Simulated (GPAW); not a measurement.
Records of electronic-structure calculations.

### Zn K ELNES/XANES of Zn on a Cd site in CdIn2Se4 from DFT

The cell holds 14 atoms: 4 In, 1 Zn, 1 Cd and 8 Se. Cell: a = 7.279 Å, b = 7.279 Å, c = 8.258 Å, α = 90.0°, β = 90.0°, γ = 69.1°. It derives from CdIn2Se4. Zn on a Cd site, neutral, in a 14-site supercell of CdIn2Se4, atoms relaxed.

```
method                                          : X-ray absorption from dipole matrix elements to empty bands, plane-wave PAW PBE (and 2 further levels or steps)
program                                         : GPAW 26.7.0
settings of one run                             : absorber element Zn, edge K, core hole XCH, cutoff 400 eV, 2×2×2 k-mesh, smearing width 0.04 eV, charge keyword -1 e, hole distance 7.279 Å, k mesh spectrum 2×2×2, empty bands 191, core width tabulated 1.67 eV
cost                                            : 7 runs, 11 min in all on 4 MPI ranks of Arm Neoverse V1, shared host (the runs of this entry)
notes                                           : The script folds with a Gaussian, whereas the core hole’s own line is a Lorentzian, so the onset is too steep and the first peak too high. The mesh is coarse (0.46 Å⁻¹ between points), so small maxima may be mesh ripples.
absorber and edge                               : Zn K, atom 5 of the ground-state input (counted from 1)
surroundings                                    : 2 Se at 2.51 Å and 2 Se at 2.52 Å (tetrahedral; the defect atom itself)
highest intensity below 24 eV                   : 4.6 eV above the zero, height 2.22
photon energy of the zero, with the added terms : 9660.8 eV (raw 9691.7 eV; uncertain by a few eV)
```

The Zn K edge of atom 5, with 2 Se at 2.51 Å and 2 Se at 2.52 Å (tetrahedral; the defect atom itself), has its highest intensity of the first 24 eV at 4.6 eV above the zero, near 9665 eV in photon energy (uncertain by a few eV), 2.2 times the mean level of the first 20 eV (Gaussian full width 1.67 eV up to 4 eV, rising linearly to 3.5 eV at 25 eV). The Se K spectra of the 2 sites differ in shape by up to 5 % r.m.s. after the best shift, and their zeros spread over 0.04 eV.

[Logs are printed without paths, hosts, clocks, repeated set-up lines and the standing remarks that a program may print on its own settings, such as how far it seeks lower states.]

[Hosts, paths, dates, database ids (printed as entryN), source tags and the programs' standing remarks are cut or masked in the printed files.]

[Lists of maxima count a maximum above −3 eV only where it reaches 4 % of the highest in the window and stands out from its surroundings by 2 % of it (1.5 % where it reaches 55 %); shoulders and weaker maxima are passed over, and of the rest the first, up to two pre-edge ones and the few strongest are named.]
